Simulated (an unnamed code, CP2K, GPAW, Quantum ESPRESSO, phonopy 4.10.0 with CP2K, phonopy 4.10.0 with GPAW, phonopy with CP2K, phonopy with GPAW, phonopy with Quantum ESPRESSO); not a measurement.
# TlBi2 (P6/mmm): modes at Γ in several programs, part 2 of 2

Is this structure of TlBi2 (P6/mmm) stable at the zone centre, and do the programs agree?

Quantum ESPRESSO 7.5; DFT LDA, scalar-relativistic, plane waves, PseudoDojo norm-conserving pseudopotentials (first level; the others are named where they enter).

So far, highest optical zone-centre mode (no LO-TO term) (cm⁻¹): step 5 (force constants by phonopy, Quantum ESPRESSO LDA (own cell)) 83.6.

### 7. From forces to phonons, GPAW LDA

Level of this step: DFT LDA, scalar-relativistic, plane waves, GPAW PAW setups (phonopy 4.10.0 with GPAW).

The input, phonons.py:

```python
import numpy as np
import phonopy

ph = phonopy.load('phonopy_disp.yaml', produce_fc=False, is_nac=False)
f = np.load('forces.npy')
ph.forces = f - f.mean(axis=1, keepdims=True)
ph.produce_force_constants()
ph.symmetrize_force_constants()
ph.run_qpoints([[0, 0, 0]])
print('THz', np.round(ph.qpoints.frequencies[0], 3))
ph.set_irreps([0, 0, 0], degeneracy_tolerance=0.05)
ph.show_irreps()
```

Run with:

```bash
python phonons.py
```

Output:

```text
THz [-0.     0.     0.     0.835  0.859  1.711  1.711  2.473  2.473]

-------------------------------
  Irreducible representations
-------------------------------
q-point: [0. 0. 0.]
Point group: 6/mmm
Point group at q-point: 6/mmm

Original rotation matrices:

     1         2         3         4         5         6
 --------  --------  --------  --------  --------  --------
  1  0  0  -1  0  0   1 -1  0  -1  1  0   0 -1  0   0  1  0
  0  1  0   0 -1  0   1  0  0  -1  0  0   1 -1  0  -1  1  0
  0  0  1   0  0 -1   0  0  1   0  0 -1   0  0  1   0  0 -1

     7         8         9        10        11        12
 --------  --------  --------  --------  --------  --------
 -1  0  0   1  0  0  -1  1  0   1 -1  0   0  1  0   0 -1  0
  0 -1  0   0  1  0  -1  0  0   1  0  0  -1  1  0   1 -1  0
  0  0  1   0  0 -1   0  0  1   0  0 -1   0  0  1   0  0 -1

    13        14        15        16        17        18
 --------  --------  --------  --------  --------  --------
  0 -1  0   0  1  0  -1  0  0   1  0  0  -1  1  0   1 -1  0
 -1  0  0   1  0  0  -1  1  0   1 -1  0   0  1  0   0 -1  0
  0  0 -1   0  0  1   0  0 -1   0  0  1   0  0 -1   0  0  1

    19        20        21        22        23        24
 --------  --------  --------  --------  --------  --------
  0  1  0   0 -1  0   1  0  0  -1  0  0   1 -1  0  -1  1  0
  1  0  0  -1  0  0   1 -1  0  -1  1  0   0 -1  0   0  1  0
  0  0 -1   0  0  1   0  0 -1   0  0  1   0  0 -1   0  0  1

Transformation matrix:

 1.000 -0.000  0.000
 0.000  1.000  0.000
 0.000  0.000  1.000

Rotation matrices after transformation matrix:

     E         i        C6        S3        C3        S6
 --------  --------  --------  --------  --------  --------
  1  0  0  -1  0  0   1 -1  0  -1  1  0   0 -1  0   0  1  0
  0  1  0   0 -1  0   1  0  0  -1  0  0   1 -1  0  -1  1  0
  0  0  1   0  0 -1   0  0  1   0  0 -1   0  0  1   0  0 -1

    C2        sgh       C3        S6        C6        S3
 --------  --------  --------  --------  --------  --------
 -1  0  0   1  0  0  -1  1  0   1 -1  0   0  1  0   0 -1  0
  0 -1  0   0  1  0  -1  0  0   1  0  0  -1  1  0   1 -1  0
  0  0  1   0  0 -1   0  0  1   0  0 -1   0  0  1   0  0 -1

   C2''       sgv       C2'       sgd      C2''       sgv
 --------  --------  --------  --------  --------  --------
  0 -1  0   0  1  0  -1  0  0   1  0  0  -1  1  0   1 -1  0
 -1  0  0   1  0  0  -1  1  0   1 -1  0   0  1  0   0 -1  0
  0  0 -1   0  0  1   0  0 -1   0  0  1   0  0 -1   0  0  1

    C2'       sgd      C2''       sgv       C2'       sgd
 --------  --------  --------  --------  --------  --------
  0  1  0   0 -1  0   1  0  0  -1  0  0   1 -1  0  -1  1  0
  1  0  0  -1  0  0   1 -1  0  -1  1  0   0 -1  0   0  1  0
  0  0 -1   0  0  1   0  0 -1   0  0  1   0  0 -1   0  0  1

Character table:

  1 (  -0.000): Not found. Try adjusting tolerance value in IRREPS.
    ( 3,   0.0) ( 3, 180.0) ( 2,   0.0) ( 2, 180.0) ( 0,   0.0) ( 0,   0.0)
    ( 1, 180.0) ( 1,   0.0) ( 0,   0.0) ( 0,   0.0) ( 2,   0.0) ( 2, 180.0)
    ( 1, 180.0) ( 1,   0.0) ( 1, 180.0) ( 1,   0.0) ( 1, 180.0) ( 1,   0.0)
    ( 1, 180.0) ( 1,   0.0) ( 1, 180.0) ( 1,   0.0) ( 1, 180.0) ( 1,   0.0)

  4 (   0.835): Not found. Try adjusting tolerance value in IRREPS.
    ( 2,   0.0) ( 0,   0.0) ( 0,   0.0) ( 2, 180.0) ( 2,   0.0) ( 0,   0.0)
    ( 0,   0.0) ( 2, 180.0) ( 2,   0.0) ( 0,   0.0) ( 0,   0.0) ( 2, 180.0)
    ( 2, 180.0) ( 0,   0.0) ( 0,   0.0) ( 2,   0.0) ( 2, 180.0) ( 0,   0.0)
    ( 0,   0.0) ( 2,   0.0) ( 2, 180.0) ( 0,   0.0) ( 0,   0.0) ( 2,   0.0)

  6 (   1.711): E1u
    ( 2,   0.0) ( 2, 180.0) ( 1,   0.0) ( 1, 180.0) ( 1, 180.0) ( 1,   0.0)
    ( 2, 180.0) ( 2,   0.0) ( 1, 180.0) ( 1,   0.0) ( 1,   0.0) ( 1, 180.0)
    ( 0,   0.0) ( 0,   0.0) ( 0,   0.0) ( 0,   0.0) ( 0,   0.0) ( 0,   0.0)
    ( 0,   0.0) ( 0,   0.0) ( 0,   0.0) ( 0,   0.0) ( 0,   0.0) ( 0,   0.0)

  8 (   2.473): E2g
    ( 2,   0.0) ( 2,   0.0) ( 1, 180.0) ( 1, 180.0) ( 1, 180.0) ( 1, 180.0)
    ( 2,   0.0) ( 2,   0.0) ( 1, 180.0) ( 1, 180.0) ( 1, 180.0) ( 1, 180.0)
    ( 0,   0.0) ( 0,   0.0) ( 0,   0.0) ( 0,   0.0) ( 0,   0.0) ( 0,   0.0)
    ( 0,   0.0) ( 0,   0.0) ( 0,   0.0) ( 0,   0.0) ( 0,   0.0) ( 0,   0.0)
```

Worked out from the results:

```yaml
highest_optical_zone_centre_mode_no_lo_to_term: 82.47 cm⁻¹
lowest_optical_zone_centre_mode: 27.86 cm⁻¹
```

No LO-TO term; unit eigenvectors of the mass-weighted matrix. The modes at Γ (shares of kinetic energy by element, %):

| mode | frequency (cm⁻¹) | Tl % | Bi % |
| --- | --- | --- | --- |
| 1 | 0.0 | 33 | 67 |
| 2 | 0.0 | 33 | 67 |
| 3 | 0.0 | 33 | 67 |
| 4 | 27.9 | 0 | 100 |
| 5 | 28.7 | 67 | 33 |
| 6 | 57.1 | 67 | 33 |
| 7 | 57.1 | 67 | 33 |
| 8 | 82.5 | 0 | 100 |
| 9 | 82.5 | 0 | 100 |

The highest optical mode goes from 83.6 cm⁻¹ in the first level to 82.5 cm⁻¹ in the same cell.

### 8. Side by side: Quantum ESPRESSO LDA PseudoDojo 62 (own cell) and GPAW LDA 600

Modes are matched by rank at each shared wavevector, so modes of unlike symmetry can be paired where their order differs.

Worked out from the results:

| Property | Result |
| --- | --- |
| root-mean-square difference | 0.83 cm⁻¹ |
| largest difference | 1.15 cm⁻¹ |

Mode numbers are those of the first run; the acoustic modes at Γ are left out. Frequencies side by side, by row:

| q (reciprocal lattice) | mode | Quantum ESPRESSO LDA PseudoDojo 62 (own cell) (cm⁻¹) | GPAW LDA 600 (cm⁻¹) |
| --- | --- | --- | --- |
| 0 0 0 | 4 | 27.46 | 27.86 |
| 0 0 0 | 5 | 29.81 | 28.66 |
| 0 0 0 | 6 | 57.24 | 57.08 |
| 0 0 0 | 7 | 57.24 | 57.08 |
| 0 0 0 | 8 | 83.61 | 82.47 |
| 0 0 0 | 9 | 83.61 | 82.47 |

The largest difference on the solved modes is 1.15 cm⁻¹, 1.4 % of the first level's highest frequency.

### 9. Forces on displaced atoms, CP2K LDA DZVP-MOLOPT-SR-GTH

Gaussian orbitals (DZVP-MOLOPT-SR-GTH) carry the states and a plane-wave grid the density; both limit the forces.

This step: DFT LDA, Gaussian and plane waves, DZVP-MOLOPT-SR-GTH basis, GTH pseudopotentials (CP2K 2026.2).

The input, forces.py:

```python
import os
import numpy as np
from ase.io import read, write
from ase.units import Rydberg
from ase.calculators.cp2k import CP2K
from glob import glob

INP = '''&FORCE_EVAL
 &DFT
  &XC
   &XC_FUNCTIONAL PADE
   &END
  &END
  &MGRID
   REL_CUTOFF 60
  &END
  &QS
   EPS_DEFAULT 1E-12
  &END
  &KPOINTS
   SCHEME MONKHORST-PACK 9 9 12
   GAMMA_CENTERED T
  &END
  &SCF
   EPS_SCF 2E-8
   SCF_GUESS ATOMIC
   ADDED_MOS 8
   &DIAGONALIZATION
   &END
   &MIXING
    METHOD BROYDEN_MIXING
    ALPHA 0.2
    NBUFFER 10
   &END
   &SMEAR
    METHOD FERMI_DIRAC
    ELECTRONIC_TEMPERATURE 1160
   &END
  &END
 &END
&END'''

def calculator(label):
    return CP2K(command='mpirun -n 4 cp2k.psmp -s', label=label, xc=None, basis_set='DZVP-MOLOPT-SR-GTH', basis_set_file='BASIS_MOLOPT',
                potential_file='GTH_POTENTIALS', pseudo_potential='GTH-PADE', cutoff=800 * Rydberg, max_scf=200,
                stress_tensor=False, print_level='MEDIUM', inp=INP)

forces = []
for name in sorted(glob('POSCAR-*')):
    atoms = read(name, format='vasp')
    atoms.calc = calculator(name.replace('POSCAR', 'disp'))
    forces.append(atoms.get_forces())
    print(name, 'energy', round(atoms.get_potential_energy(), 6), 'eV  largest force', round(float(abs(forces[-1]).max()), 5), 'eV/A', flush=True)
    atoms.calc.close()
np.save('forces.npy', np.array(forces))
```

The input, POSCAR:

```
Tl Bi
 1.0000000000000000
     5.6021206261746830    0.0000000000000000    0.0000000000000000
    -2.8010603130873410    4.8515787773320627    0.0000000000000000
     0.0000000000000000    0.0000000000000000    3.2789350999999991
 Tl  Bi 
   1   2
Direct
  0.0000000000000000  0.0000000000000000  0.0000000000000000
  0.6666666666666666  0.3333333333333333  0.5000000000000000
  0.3333333333333333  0.6666666666666666  0.5000000000000000
```

The input, displace.py:

```python
import phonopy
from phonopy.interface.calculator import read_crystal_structure, write_supercells_with_displacements

cell, info = read_crystal_structure('POSCAR', interface_mode='vasp')
ph = phonopy.Phonopy(cell, supercell_matrix=[1, 1, 1], primitive_matrix='P')
ph.generate_displacements(distance=0.02)
write_supercells_with_displacements('vasp', ph.supercell, ph.supercells_with_displacements)
ph.save('phonopy_disp.yaml')
print(len(ph.supercells_with_displacements), 'displaced supercells of', len(ph.supercell), 'atoms')
```

Run with:

```bash
python displace.py
python forces.py
```

Output:

```text
POSCAR-001 energy -1666.062505 eV  largest force 0.03116 eV/A
POSCAR-002 energy -1666.06231 eV  largest force 0.05403 eV/A
```

The largest force components lie between 0.031 and 0.054 eV/Å.

### 10. Force constants by phonopy, CP2K LDA DZVP-MOLOPT-SR-GTH

phonons.py is that of step 7.

Run with:

```bash
python phonons.py
```

Output:

```text
THz [-0.     0.     0.     0.82   0.884  1.793  1.793  2.503  2.503]

-------------------------------
  Irreducible representations
-------------------------------
q-point: [0. 0. 0.]
Point group: 6/mmm
Point group at q-point: 6/mmm

Original rotation matrices:

     1         2         3         4         5         6
 --------  --------  --------  --------  --------  --------
  1  0  0  -1  0  0   1 -1  0  -1  1  0   0 -1  0   0  1  0
  0  1  0   0 -1  0   1  0  0  -1  0  0   1 -1  0  -1  1  0
  0  0  1   0  0 -1   0  0  1   0  0 -1   0  0  1   0  0 -1

     7         8         9        10        11        12
 --------  --------  --------  --------  --------  --------
[...]
13        14        15        16        17        18
 --------  --------  --------  --------  --------  --------
[...]
19        20        21        22        23        24
[...]
Transformation matrix:

 1.000 -0.000  0.000
 0.000  1.000  0.000
 0.000  0.000  1.000

Rotation matrices after transformation matrix:

     E         i        C6        S3        C3        S6
[...]
C2        sgh       C3        S6        C6        S3
[...]
C2''       sgv       C2'       sgd      C2''       sgv
 --------  --------  --------  --------  --------  --------
[...]
C2'       sgd      C2''       sgv       C2'       sgd
 --------  --------  --------  --------  --------  --------
[...]
1  0  0  -1  0  0   1 -1  0  -1  1  0   0 -1  0   0  1  0
  0  0 -1   0  0  1   0  0 -1   0  0  1   0  0 -1   0  0  1

Character table:

  1 (  -0.000): Not found. Try adjusting tolerance value in IRREPS.
    ( 3,   0.0) ( 3, 180.0) ( 2,   0.0) ( 2, 180.0) ( 0,   0.0) ( 0,   0.0)
    ( 1, 180.0) ( 1,   0.0) ( 0,   0.0) ( 0,   0.0) ( 2,   0.0) ( 2, 180.0)
    ( 1, 180.0) ( 1,   0.0) ( 1, 180.0) ( 1,   0.0) ( 1, 180.0) ( 1,   0.0)
[...]
4 (   0.820): B1g
[...]
5 (   0.884): A2u
[...]
6 (   1.793): E1u
[...]
8 (   2.503): E2g
[...]
( 0,   0.0) ( 0,   0.0) ( 0,   0.0) ( 0,   0.0) ( 0,   0.0) ( 0,   0.0)
    ( 0,   0.0) ( 0,   0.0) ( 0,   0.0) ( 0,   0.0) ( 0,   0.0) ( 0,   0.0)
```

Numbers from this step:

| Item | Value |
| --- | --- |
| highest optical zone-centre mode (no LO-TO term) | 83.49 cm⁻¹ |
| lowest optical zone-centre mode | 27.34 cm⁻¹ |

No LO-TO term; unit eigenvectors of the mass-weighted matrix. Modes at Γ, with each element's share of the kinetic energy:

| mode | frequency (cm⁻¹) | Tl % | Bi % |
| --- | --- | --- | --- |
| 1 | 0.0 | 33 | 67 |
| 2 | 0.0 | 33 | 67 |
| 3 | 0.0 | 33 | 67 |
| 4 | 27.3 | 0 | 100 |
| 5 | 29.5 | 67 | 33 |
| 6 | 59.8 | 67 | 33 |
| 7 | 59.8 | 67 | 33 |
| 8 | 83.5 | 0 | 100 |
| 9 | 83.5 | 0 | 100 |

The highest optical mode goes from 83.6 cm⁻¹ in the first level to 83.5 cm⁻¹ in the same cell.

### 11. Side by side: Quantum ESPRESSO LDA PseudoDojo 62 (own cell) and CP2K LDA DZVP-MOLOPT-SR-GTH 800

Modes are paired by rank here, not by symmetry.

Worked out from the results:

```
root-mean-square difference : 1.49 cm⁻¹
largest difference          : 2.56 cm⁻¹
```

Mode numbers are those of the first run; the acoustic modes at Γ are left out. Frequencies side by side, by row:

| q (reciprocal lattice) | mode | Quantum ESPRESSO LDA PseudoDojo 62 (own cell) (cm⁻¹) | CP2K LDA DZVP-MOLOPT-SR-GTH 800 (cm⁻¹) |
| --- | --- | --- | --- |
| 0 0 0 | 4 | 27.46 | 27.34 |
| 0 0 0 | 5 | 29.81 | 29.48 |
| 0 0 0 | 6 | 57.24 | 59.8 |
| 0 0 0 | 7 | 57.24 | 59.8 |
| 0 0 0 | 8 | 83.61 | 83.49 |
| 0 0 0 | 9 | 83.61 | 83.49 |

The largest difference on the solved modes is 2.6 cm⁻¹, 3.1 % of the first level's highest frequency.

### 12. The ladder

Results are set side by side.

Optical modes at the zone centre, no LO-TO term. Levels:

| level | volume (Å³/atom) | highest (cm⁻¹) | median (cm⁻¹) | lowest optical (cm⁻¹) | imaginary modes |
| --- | --- | --- | --- | --- | --- |
| Quantum ESPRESSO LDA PseudoDojo 62 (own cell) | 29.71 | 83.6 | 57.2 | 27.5 | 0 |
| GPAW LDA 600 | 29.71 | 82.5 | 57.1 | 27.9 | 0 |
| CP2K LDA DZVP-MOLOPT-SR-GTH 800 | 29.71 | 83.5 | 59.8 | 27.3 | 0 |

The highest mode spans 82.5 to 83.6 cm⁻¹ over the rows.

### 13. Results

* space group after relaxation: P6/mmm
* highest and lowest optical mode, Quantum ESPRESSO LDA PseudoDojo 62 (own cell): 84 and 28 cm⁻¹
* highest and lowest optical mode, GPAW LDA 600: 82 and 28 cm⁻¹
* highest and lowest optical mode, CP2K LDA DZVP-MOLOPT-SR-GTH 800: 84 and 27 cm⁻¹
* highest optical zone-centre mode (no LO-TO term) (first level): 83.6 cm⁻¹

**Reading.** With Quantum ESPRESSO LDA the optical modes of TlBi2 at the zone centre run from 27 to 84 cm⁻¹, so it is stable at Γ. In the first level's cell, GPAW LDA 600 misses Quantum ESPRESSO LDA PseudoDojo 62 by 0.99 %, and CP2K LDA DZVP-MOLOPT-SR-GTH 800, the farthest, misses it by 1.8 % of its highest frequency (root mean square). GPAW LDA 600 and CP2K LDA DZVP-MOLOPT-SR-GTH 800 stand 2.1 % apart by the same measure. Where modes are paired by rank, a crossing of modes can hide larger changes than these shares show. No row of the table has an imaginary mode at the zone centre; other wavevectors were not solved. These are harmonic frequencies at zero temperature: anharmonic shifts and linewidths and thermal expansion are left out. Spin-orbit coupling is left out, which can matter for the heavy elements here. In a metal the frequencies hang on the k mesh and the smearing, most of all near Kohn anomalies. The runs are without spin polarisation, although the cell has an odd electron count or an open d or f shell, so a magnetic state was not tested. The unnamed code's run uses PAW files made for PBE under another functional. The structure comes from a database and need not be the phase that is stable at ambient conditions. The electrons are smeared by 0.0999611 and 0.1 eV in the forces, which acts like an electron temperature; in a metal or semimetal, modes can move by several per cent with it and with the k mesh.

[Host names and launcher messages were left out of these logs when they were recorded.]

[Logs are printed without paths, hosts, clocks, repeated set-up lines and the standing remarks that a program may print on its own settings, such as how far it seeks lower states.]

[Hosts, paths, dates, database ids (printed as entryN), source tags and the programs' standing remarks are cut or masked in the printed files.]
